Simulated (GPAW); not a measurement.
# Near-edge structure at the O K edge of BaO (P6_3/mmc), part 2 of 3

Aim: the near-edge shape at the O K edge of BaO (P6_3/mmc), and what the core hole does to it.

GPAW 26.7.0; X-ray absorption from dipole matrix elements to empty bands, plane-wave PAW LDA.

So far. Step 2 (Ground state of the crystal): The mesh shows a gap of 2.27 eV, so the hole is first treated in a charged cell, without the excited electron. Step 3 (Spectrum without a core hole, O atom 3): Main maxima below 24 eV (height): 2.8 eV (1.61), 5.2 eV (2.10), 10.7 eV (0.93), 14.5 eV (1.06) and 22.0 eV (0.90). A K edge sees empty p states on the absorber.

### Step 5. Spectrum with FCH, O atom 3

The holes are 6.6 Å apart. In GPAW the data set carries the hole's charge, so charge=0 means a charged cell and charge=-1 a neutral one. The excited electron is left out and a uniform background balances the charge. After the field has converged, empty bands are computed with the density fixed and the dipole matrix elements are summed.

xas.py

```python
import numpy as np
from ase import Atoms
from ase.parallel import parprint, paropen
from gpaw import GPAW, PW, FermiDirac, Mixer, MixerDif, setup_paths
from gpaw.test import gen
setup_paths.insert(0, '.')
gen('O', name='fch1s', xcname='LDA', corehole=(1, 0, 1), write_xml=True)
from gpaw.mpi import world
world.barrier()

atoms = Atoms('Ba6O6',
    cell=[[0, 6.61406717, 0],
     [-5.72795019, 3.30703359, 0],
     [0, 0, 6.65419919]],
    scaled_positions=[[0.33333333, 0.66666667, 0.75],
     [0.66666667, 0, 0.75],
     [0, 0.33333333, 0.75],
     [0.33333333, 0, 0.25],
     [0.66666667, 0.33333333, 0.25],
     [0, 0.66666667, 0.25],
     [0, 0, 0],
     [0.33333333, 0.33333333, 0],
     [0.66666667, 0.66666667, 0],
     [0, 0, 0.5],
     [0.33333333, 0.33333333, 0.5],
     [0.66666667, 0.66666667, 0.5]],
    pbc=True)
atoms.calc = calc = GPAW(legacy_gpaw=True, mode=PW(500), xc='LDA', setups={6: 'fch1s'},
    kpts={'size': (3, 3, 3), 'gamma': True}, occupations=FermiDirac(0.02),
    charge=0, mixer=Mixer(0.1, 5, 50), maxiter=150,
    convergence={'density': 0.0001}, txt='scf.txt')
energy = atoms.get_potential_energy() + calc.get_reference_energy()
ef = calc.get_fermi_level()
out = dict(energy=energy, fermi=ef, forces=atoms.get_forces().tolist())
parprint(f'all-electron energy {energy:.4f} eV, Fermi level {ef:.4f} eV')
ev = np.array([[calc.get_eigenvalues(k, s) for k in range(len(calc.get_ibz_k_points()))] for s in range(calc.get_number_of_spins())])
out['homo'], out['lumo'], out['counts'] = ev[ev < ef].max(), ev[ev > ef].min(), sorted(set((ev < ef).sum((0, 2)).tolist()))
out['filled'] = (ev[:, 0] < ef).sum(1).tolist()

from ase.units import Ha
from gpaw.xas import dipole_matrix_elements
nb = int(calc.get_number_of_electrons() / 2) + 153
top, nb = nb, nb + 8 + nb // 12
nscf = calc.fixed_density(kpts={'size': (4, 4, 3), 'gamma': True}, nbands=nb,
    convergence={'bands': top, 'eigenstates': 1e-5}, maxiter=60, txt='nscf.txt')
cell = atoms.cell.array
ops = [cell.T @ U.T @ np.linalg.inv(cell.T) for U in nscf.wfs.kd.symmetry.op_scc]
filled = [48]  # bands filled in the ground state, by spin
E = np.arange(-6, 34, 0.1)
fwhm = np.interp(E, [4, 25], [0.9, 3.5])
Y, X, zero, highest = 0, 0, 1e9, 1e9
for spin in range(nscf.get_number_of_spins()):
    wfs = nscf.wfs
    A = dipole_matrix_elements(wfs.setups[6])
    eps = np.zeros((wfs.kd.nibzkpts, nb))
    d = np.zeros((3, A.shape[1], wfs.kd.nibzkpts, nb), complex)
    for kpt in wfs.kpt_u:
        if kpt.s == spin and 6 in kpt.P_ani:
            eps[kpt.k] = kpt.eps_n * Ha
            d[:, :, kpt.k] = (kpt.weight * wfs.nspins / 2) ** 0.5 * np.inner(A, kpt.P_ani[6])
    world.sum(eps)
    world.sum(d)
    T = np.einsum('amkn,bmkn->abkn', d, d.conj()).real
    T = sum(np.einsum('ai,ijkn,bj->abkn', R, T, R) for R in ops) / len(ops)
    empty = np.ones_like(eps, bool) & (np.arange(nb) >= filled[spin])
    zero, highest = min(zero, eps[empty].min()), min(highest, eps[:, top - 1].min())
    lines = [(eps, T, empty)] if spin == 0 else lines + [(eps, T, empty)]
for eps, T, empty in lines:
    f = np.einsum('aakn->akn', T).reshape(3, -1)
    x = eps.ravel() - zero
    w = np.interp(x, E, fwhm) / 2.35482
    g = np.exp(-0.5 * ((E[:, None] - x) / w) ** 2) / (w * (2 * np.pi) ** 0.5)
    Y = Y + (f * empty.ravel()) @ g.T
    X = X + (f * ~empty.ravel()) @ g.T
out.update(E=E.round(2).tolist(), xas=Y.tolist(), xes=X.tolist(), zero=zero, valid=highest - zero, nk=len(eps), nb=nb)
for i in range(0, len(E), 10):
    parprint(f'{E[i]:7.2f}', *(f'{v:10.3e}' for v in Y[:, i]))
import json
with paropen('out.json', 'w') as f:
    json.dump(out, f)
```

The run is started by

```
OMP_NUM_THREADS=1 mpirun -n 4 gpaw python xas.py
```

Numbers of over 12 decimals in the logs are rounded to 6 here.

The log of the run:

```text
Input parameters:
  convergence: {density: 0.0001}
  kpts: {gamma: True,
         size: (3, 3, 3)}
  maxiter: 150
  mixer: {backend: pulay,
          beta: 0.1,
          method: separate,
          nmaxold: 5,
          weight: 50}
  mode: {ecut: 500.0,
         name: pw}
  occupations: {fixmagmom: False,
                name: fermi-dirac,
                width: 0.02}
  setups: {6: fch1s}

Initialize ...

[... PAW data sets ...]

Reference energy: -1338263.423000  # eV

Spin-paired calculation

[... convergence settings ...]
Symmetries present (total): 2
  [... symmetry matrices ...]

27 k-points: 3 x 3 x 3 Monkhorst-Pack grid
14 k-points in the irreducible part of the Brillouin zone
       k-points in crystal coordinates                weights
   0:     0.00000000    0.00000000    0.00000000          1/27
   1:     0.00000000    0.00000000    0.33333333          2/27
   2:     0.00000000    0.33333333   -0.33333333          2/27
   3:     0.00000000    0.33333333    0.00000000          2/27
   4:     0.00000000    0.33333333    0.33333333          2/27
   5:     0.33333333   -0.33333333   -0.33333333          2/27
   6:     0.33333333   -0.33333333    0.00000000          2/27
   7:     0.33333333   -0.33333333    0.33333333          2/27
   8:     0.33333333    0.00000000   -0.33333333          2/27
   9:     0.33333333    0.00000000    0.00000000          2/27
          ...
  13:     0.33333333    0.33333333    0.33333333          2/27

Wave functions: Plane wave expansion
  Cutoff energy: 500.000 eV
  Number of coefficients (min, max): 6337, 6444
  Pulay-stress correction: 0.000000 eV/Ang^3 (de/decut=0.000000)
  Using FFTW library
  Wavefunction extrapolation:
    Improved wavefunction reuse through dual PAW basis

Occupation numbers: Fermi-Dirac:
  width: 0.0200  # eV

Eigensolver
   Davidson(niter=2)

Densities:
  Coarse grid: 35*35*35 grid
  Fine grid: 70*70*70 grid
  Total Charge: 1.000000

Density mixing:
  Method: separate
  Backend: pulay
  Linear mixing parameter: 0.1
  old densities: 5
  Width of damping distribution: 1.1
  Damping of long wavelength oscillations: 50

[... Hamiltonian set-up ...]
Number of atoms: 12
Number of atomic orbitals: 54
Number of bands in calculation: 54
Number of valence electrons: 96
Bands to converge: occupied

... initialized

Initializing position-dependent things.

Density initialized from atomic densities
Creating initial wave functions:
  54 bands from LCAO basis set

          Ba       Ba
            O
             Ba
              O
               Ba
            O   O
         Ba       Ba
              O

                O

Atomic positions and initial magnetic moments

Positions:
   0 Ba    -3.818633    4.409378    4.990649    ( 0.0000,  0.0000,  0.0000)
   1 Ba     0.000000    4.409378    4.990649    ( 0.0000,  0.0000,  0.0000)
   2 Ba    -1.909317    1.102345    4.990649    ( 0.0000,  0.0000,  0.0000)
   3 Ba     0.000000    2.204689    1.663550    ( 0.0000,  0.0000,  0.0000)
   4 Ba    -1.909317    5.511723    1.663550    ( 0.0000,  0.0000,  0.0000)
   5 Ba    -3.818633    2.204689    1.663550    ( 0.0000,  0.0000,  0.0000)
   6 O      0.000000    0.000000    0.000000    ( 0.0000,  0.0000,  0.0000)
   7 O     -1.909317    3.307034    0.000000    ( 0.0000,  0.0000,  0.0000)
   8 O     -3.818633    6.614067    0.000000    ( 0.0000,  0.0000,  0.0000)
   9 O      0.000000    0.000000    3.327100    ( 0.0000,  0.0000,  0.0000)
  10 O     -1.909317    3.307034    3.327100    ( 0.0000,  0.0000,  0.0000)
  11 O     -3.818633    6.614067    3.327100    ( 0.0000,  0.0000,  0.0000)

Unit cell:
           periodic     x           y           z      points  spacing
  1. axis:    yes    0.000000    6.614067    0.000000    35     0.1637
  2. axis:    yes   -5.727950    3.307034    0.000000    35     0.1637
  3. axis:    yes    0.000000    0.000000    6.654199    35     0.1901

  Lengths:   6.614067   6.614067   6.654199
  Angles:   90.000000  90.000000  60.000000

Effective grid spacing dv^(1/3) = 0.1805

iter:   1  -126.143517
iter:   2  -115.656293   -0.68  -0.83
iter:   3  -105.721451   -0.53  -0.94
iter:   4  -104.525622   -1.66  -1.22
iter:   5  -104.208835   -1.82  -1.40
iter:   6  -104.743506   -1.19  -1.66
iter:   7  -103.954165   -1.65  -1.60
iter:   8  -103.951094   -2.92  -2.18
iter:   9  -103.947843c  -3.27  -2.27
iter:  10  -103.947593c  -3.37  -2.51
iter:  11  -103.946458c  -4.24  -2.73
iter:  12  -103.946493c  -4.92  -2.77
iter:  13  -103.946597c  -4.55  -2.87
iter:  14  -103.946860c  -4.49  -3.15
iter:  15  -103.946560c  -5.52  -3.12
iter:  16  -103.946508c  -4.87  -3.36
iter:  17  -103.946462c  -5.57  -3.71
iter:  18  -103.946458c  -6.66  -4.06c
iter:  19  -103.946458c  -7.46c -4.50c

Converged after 19 iterations.

Dipole moment: (0.000000, 0.000000, 0.000000) |e|*Ang

Energy contributions relative to reference atoms: (reference = -1338263.423000)

Kinetic:        +22.858221
Potential:      -34.025141
External:        +0.000000
XC:             -92.635179
Entropy (-ST):   -0.000000
Local:           -0.144358
SIC:             +0.000000
--------------------------
Free energy:   -103.946458
Extrapolated:  -103.946458

Showing only first 2 kpts
 Kpt  Band  Eigenvalues  Occupancy
  0    46      6.45519    2.00000
  0    47      7.00095    2.00000
  0    48      9.84291    0.00000
  0    49     10.68473    0.00000

  1    46      6.89930    2.00000
  1    47      6.89930    2.00000
  1    48     10.48745    0.00000
[...]
Fermi level: 8.23721

Gap: 2.546 eV
Transition (v -> c):
  (s=0, k=0, n=47, [0.00, 0.00, 0.00]) -> (s=0, k=6, n=48, [0.33, -0.33, 0.00])
Direct/indirect transitions are different
Direct gap: 2.627 eV
Transition at: (s=0, k=6, n=47, [0.33, -0.33, 0.00])

Forces in eV/Ang:
  0 Ba    0.44212    0.25526   -0.51582
  1 Ba   -0.00000   -0.51049   -0.51605
  2 Ba   -0.44210    0.25524   -0.51605
  3 Ba    0.00000    0.51049    0.51605
  4 Ba   -0.44212   -0.25526    0.51582
  5 Ba    0.44210   -0.25524    0.51605
  6 O     0.00000    0.00000    0.00000
  7 O    -0.00007    0.00011    0.00000
  8 O     0.00007   -0.00011   -0.00000
  9 O     0.00000    0.00000    0.00000
 10 O    -0.00007    0.00012    0.00000
 11 O     0.00007   -0.00012   -0.00000
Scalar-relativistic atomic LDA calculation for O (Oxygen, Z=8)
Core hole in 1s state (1s occupation: 1.0)
300 radial gridpoints.
|------------------------------------------------|
|------------------------------------------------|
[... the atom generator's iteration count ...]

Energy contributions:
-------------------------
Kinetic:      +54.046737
XC:            -5.876031
Potential:   -102.458324
-------------------------
Total:        -54.287618

state      eigenvalue         ekin         rmax
-----------------------------------------------
1s^1.0 :   -21.731873    30.611423        0.127
2s^2.0 :    -1.594915     4.066245        0.801
2p^4.0 :    -1.067100     3.825706        0.682
-----------------------------------------------
(units: Bohr and Hartree)

Generating PAW setup
Kinetic energy of the core from tauc = 30.636371
Cutoffs:
rc(s)=1.300
rc(p)=1.130
rc(d)=1.170
rc(vbar)=1.300
rc(comp)=1.260
rc(nct)=1.300

Kinetic energy of the core states: 30.611423
Charge: 1.0
Core electrons: 1.0
Valence electrons: 6.0
Pseudo-core charge: 0.000198
Shape function alpha=6.299
Pseudo-electron charge 5.280306
state    eigenvalue         norm
--------------------------------
2s(2) :    -1.594915     1.065643
*s    :    -0.594915
2p(4) :    -1.067100     0.787205
*p    :    -0.067100
*d    :     0.000000
--------------------------------

Diagonalizing with gridspacing h=0.050

state   all-electron     PAW
-------------------------------
2s:      -1.594915    -1.596334
2p:      -1.067100    -1.073375
*d:                   -0.060686
*f:                   -0.013559
-------------------------------
all-electron energy -1338367.3695 eV, Fermi level 8.2372 eV
[...]
31.00  4.656e-05  4.656e-05  4.445e-05
  32.00  4.919e-05  4.920e-05  4.006e-05
  33.00  5.255e-05  5.256e-05  3.964e-05
```

The job ended after 5.3 min (4 MPI ranks of Arm Neoverse V2, shared host; peak memory 0.56 GiB; 21 min of CPU time).

The O K spectrum, O atom 3, full core hole (charged cell) (energy from the lowest empty level; intensity scaled to a mean of 1 over the first 20 eV; polarised curves are means over the symmetry-equivalent atoms):

| E (eV) | isotropic | ε ⊥ c | ε ∥ c |
| --- | --- | --- | --- |
| -2.00 | 0.00 | 0.00 | 0.00 |
| -1.25 | 0.00 | 0.00 | 0.00 |
| -0.50 | 0.00 | 0.00 | 0.00 |
| 0.25 | 0.10 | 0.02 | 0.25 |
| 1.00 | 0.51 | 0.26 | 1.01 |
| 1.75 | 1.40 | 1.51 | 1.19 |
| 2.50 | 1.94 | 2.55 | 0.72 |
| 3.25 | 1.53 | 1.71 | 1.19 |
| 4.00 | 1.73 | 1.58 | 2.02 |
| 4.75 | 1.77 | 1.71 | 1.88 |
| 5.50 | 1.42 | 1.32 | 1.64 |
| 6.25 | 0.99 | 0.86 | 1.25 |
| 7.00 | 0.78 | 0.63 | 1.09 |
| 7.75 | 0.57 | 0.43 | 0.87 |
| 8.50 | 0.61 | 0.48 | 0.87 |
| 9.25 | 0.81 | 0.78 | 0.85 |
| 10.00 | 0.90 | 0.97 | 0.75 |
| 10.75 | 0.93 | 1.00 | 0.79 |
| 11.50 | 0.90 | 0.93 | 0.82 |
| 12.25 | 0.86 | 0.90 | 0.79 |
| 13.00 | 0.95 | 1.00 | 0.86 |
| 13.75 | 1.08 | 1.10 | 1.03 |
| 14.50 | 1.05 | 1.06 | 1.03 |
| 15.25 | 0.93 | 0.96 | 0.89 |
| 16.00 | 0.91 | 0.94 | 0.85 |
| 16.75 | 0.92 | 0.98 | 0.81 |
| 17.50 | 0.84 | 0.93 | 0.67 |
| 18.25 | 0.74 | 0.82 | 0.57 |
| 19.00 | 0.73 | 0.78 | 0.64 |
| 19.75 | 0.84 | 0.84 | 0.84 |
| 20.50 | 0.98 | 0.93 | 1.06 |
| 21.25 | 1.05 | 0.97 | 1.19 |
| 22.00 | 1.02 | 0.95 | 1.16 |
| 22.75 | 0.92 | 0.88 | 1.00 |
| 23.50 | 0.82 | 0.82 | 0.83 |
| 24.25 | 0.76 | 0.77 | 0.72 |
| 25.00 | 0.72 | 0.73 | 0.70 |
| 25.75 | 0.71 | 0.69 | 0.75 |
| 26.50 | 0.72 | 0.66 | 0.83 |
| 27.25 | 0.74 | 0.66 | 0.91 |
| 28.00 | 0.77 | 0.68 | 0.96 |
| 28.75 | 0.79 | 0.71 | 0.96 |
| 29.50 | 0.79 | 0.73 | 0.90 |
| 30.25 | 0.76 | 0.74 | 0.81 |

Main maxima below 24 eV (height): 2.4 eV (1.96), 4.5 eV (1.81), 10.7 eV (0.93), 14.0 eV (1.09) and 21.4 eV (1.05). 

The hole costs E(hole) − E(ground) = 524.02 eV, and the lowest empty level of the hole cell on the spectrum's mesh lies at 9.29 eV, which puts the zero at 533.31 eV. One term is added: -8.83 eV, since the hole is spin-paired here and a spin-polarised one costs that much less in the free atom (computed apart). The photon energy is then 524.48 eV. The functional and the charged cell's background leave an error in such absolute values: in the free atom LDA prices this hole 4.1 eV below PBE (computed apart), and PBE is itself good to a few eV.

### Step 6. Spectrum with HCH, O atom 3

The holes are 6.6 Å apart. The data set carries half a charge, which charge=0 leaves uncompensated but for the background. Half a hole is Slater's transition state, a compromise that weakens the attraction. After the field has converged, empty bands are computed with the density fixed and the dipole matrix elements are summed.

Changed against the first core-hole run: core hole from full to half.

xas.py, as its differences from that of step 5:

```diff
@@ -6,3 +6,3 @@
 setup_paths.insert(0, '.')
-gen('O', name='fch1s', xcname='LDA', corehole=(1, 0, 1), write_xml=True)
+gen('O', name='hch1s', xcname='LDA', corehole=(1, 0, 0.5), write_xml=True)
 from gpaw.mpi import world
@@ -27,3 +27,3 @@
     pbc=True)
-atoms.calc = calc = GPAW(legacy_gpaw=True, mode=PW(500), xc='LDA', setups={6: 'fch1s'},
+atoms.calc = calc = GPAW(legacy_gpaw=True, mode=PW(500), xc='LDA', setups={6: 'hch1s'},
     kpts={'size': (3, 3, 3), 'gamma': True}, occupations=FermiDirac(0.02),
```

The log of the run:

```text
Input parameters:
  convergence: {density: 0.0001}
  kpts: {gamma: True,
         size: (3, 3, 3)}
  maxiter: 150
  mixer: {backend: pulay,
          beta: 0.1,
          method: separate,
          nmaxold: 5,
          weight: 50}
  mode: {ecut: 500.0,
         name: pw}
  occupations: {fixmagmom: False,
                name: fermi-dirac,
                width: 0.02}
  setups: {6: hch1s}

Initialize ...

[...]
*p    :     0.332066
*d    :     0.000000
--------------------------------

Diagonalizing with gridspacing h=0.050

state   all-electron     PAW
-------------------------------
2s:      -1.207218    -1.208471
2p:      -0.667934    -0.672941
*d:                    0.000894
*f:                    0.033554
-------------------------------
all-electron energy -1338637.1812 eV, Fermi level 8.1105 eV
[...]
32.00  5.281e-05  5.281e-05  4.747e-05
  33.00  5.630e-05  5.633e-05  4.536e-05
[key lines of the parts left out:]
Converged after 22 iterations.
Dipole moment: (0.000000, 0.000000, 0.000000) |e|*Ang
Free energy:    -88.342618
Fermi level: 8.11051
```

The job ended after 5.4 min (4 MPI ranks; peak memory 0.57 GiB).

| E (eV) | first run | this run |
| --- | --- | --- |
| -2.0 | 0.00 | 0.00 |
| -1.0 | 0.00 | 0.00 |
| 0.0 | 0.03 | 0.03 |
| 1.0 | 0.51 | 0.45 |
| 2.0 | 1.75 | 1.43 |
| 3.0 | 1.61 | 1.68 |
| 4.0 | 1.73 | 1.62 |
| 5.0 | 1.67 | 2.02 |
| 6.0 | 1.12 | 1.38 |
| 7.0 | 0.78 | 0.96 |
| 8.0 | 0.54 | 0.61 |
| 9.0 | 0.75 | 0.74 |
| 10.0 | 0.90 | 0.85 |
| 11.0 | 0.93 | 0.89 |
| 12.0 | 0.86 | 0.83 |
| 13.0 | 0.95 | 0.87 |
| 14.0 | 1.09 | 1.04 |
| 15.0 | 0.97 | 0.98 |
| 16.0 | 0.91 | 0.89 |
| 17.0 | 0.91 | 0.88 |
| 18.0 | 0.77 | 0.74 |
| 19.0 | 0.73 | 0.67 |
| 20.0 | 0.89 | 0.78 |
| 21.0 | 1.03 | 0.93 |
| 22.0 | 1.02 | 0.97 |
| 23.0 | 0.89 | 0.89 |
| 24.0 | 0.77 | 0.77 |
| 25.0 | 0.72 | 0.69 |
| 26.0 | 0.71 | 0.66 |
| 27.0 | 0.73 | 0.66 |
| 28.0 | 0.77 | 0.70 |
| 29.0 | 0.79 | 0.73 |
| 30.0 | 0.77 | 0.72 |

The scaled spectrum changes by 11 % r.m.s. Another feature, at 4.8 eV (2.06), becomes the highest below 16 eV; the one at 2.4 eV (1.96) is now at 2.6 eV (1.78).

### Step 7. Cell without a hole, the energy reference

The cell and mesh change for the next run, so it gets a reference energy of its own.

scf.py

```python
import numpy as np
from ase import Atoms
from ase.parallel import parprint, paropen
from gpaw import GPAW, PW, FermiDirac, Mixer, MixerDif, setup_paths
from gpaw.test import gen
setup_paths.insert(0, '.')
gen('O', name='nch1s', xcname='LDA', corehole=(1, 0, 0), write_xml=True)
from gpaw.mpi import world
world.barrier()

atoms = Atoms('Ba2O2',
    cell=[[1.90931673, -3.30703359, 0],
     [-1.90931673, -3.30703359, 0],
     [0, 0, -6.65419919]],
    scaled_positions=[[0.33333333, 0.33333333, 0.25],
     [0.66666667, 0.66666667, 0.75],
     [0, 0, 0],
     [0, 0, 0.5]],
    pbc=True)
atoms.calc = calc = GPAW(legacy_gpaw=True, mode=PW(500), xc='LDA', setups={2: 'nch1s'},
    kpts={'size': (5, 5, 3), 'gamma': True}, occupations=FermiDirac(0.02),
    charge=0, mixer=Mixer(0.1, 5, 50), maxiter=150,
    convergence={'density': 0.0001}, txt='scf.txt')
energy = atoms.get_potential_energy() + calc.get_reference_energy()
ef = calc.get_fermi_level()
out = dict(energy=energy, fermi=ef, forces=atoms.get_forces().tolist())
parprint(f'all-electron energy {energy:.4f} eV, Fermi level {ef:.4f} eV')
ev = np.array([[calc.get_eigenvalues(k, s) for k in range(len(calc.get_ibz_k_points()))] for s in range(calc.get_number_of_spins())])
out['homo'], out['lumo'], out['counts'] = ev[ev < ef].max(), ev[ev > ef].min(), sorted(set((ev < ef).sum((0, 2)).tolist()))
out['filled'] = (ev[:, 0] < ef).sum(1).tolist()
import json
with paropen('out.json', 'w') as f:
    json.dump(out, f)
```

The run is started by

```
OMP_NUM_THREADS=1 mpirun -n 4 gpaw python scf.py
```

The log of the run:

```text
Input parameters:
  convergence: {density: 0.0001}
  kpts: {gamma: True,
         size: (5, 5, 3)}
  maxiter: 150
  mixer: {backend: pulay,
          beta: 0.1,
          method: separate,
          nmaxold: 5,
          weight: 50}
  mode: {ecut: 500.0,
         name: pw}
  occupations: {fixmagmom: False,
                name: fermi-dirac,
                width: 0.02}
  setups: {2: nch1s}

Initialize ...

[...]
2s(2) :    -0.872866     1.079797
*s    :     0.127134
2p(4) :    -0.337925     0.876472
*p    :     0.662075
*d    :     0.000000
--------------------------------

Diagonalizing with gridspacing h=0.050

state   all-electron     PAW
-------------------------------
2s:      -0.872866    -0.873954
2p:      -0.337925    -0.341740
*d:                    0.050276
*f:                    0.077289
-------------------------------
all-electron energy -446297.1280 eV, Fermi level 8.0435 eV
[key lines of the parts left out:]
Converged after 17 iterations.
Dipole moment: (-0.000000, 0.000000, -0.000000) |e|*Ang
Free energy:    -25.764721
Fermi level: 8.04350
```

It took 5.7 s on 4 MPI ranks; peak memory 0.18 GiB.

(Part 2 of 3 ends here.)

[Banner, clock and machine lines of the logs are left out without a mark of their own.]

[Logs are printed without paths, hosts, clocks, repeated set-up lines and the standing remarks that a program may print on its own settings, such as how far it seeks lower states.]

[Hosts, paths, dates, database ids (printed as entryN), source tags and the programs' standing remarks are cut or masked in the printed files.]

[Lists of maxima count a maximum above −3 eV only where it reaches 4 % of the highest in the window and stands out from its surroundings by 2 % of it (1.5 % where it reaches 55 %); shoulders and weaker maxima are passed over, and of the rest the first, up to two pre-edge ones and the few strongest are named.]
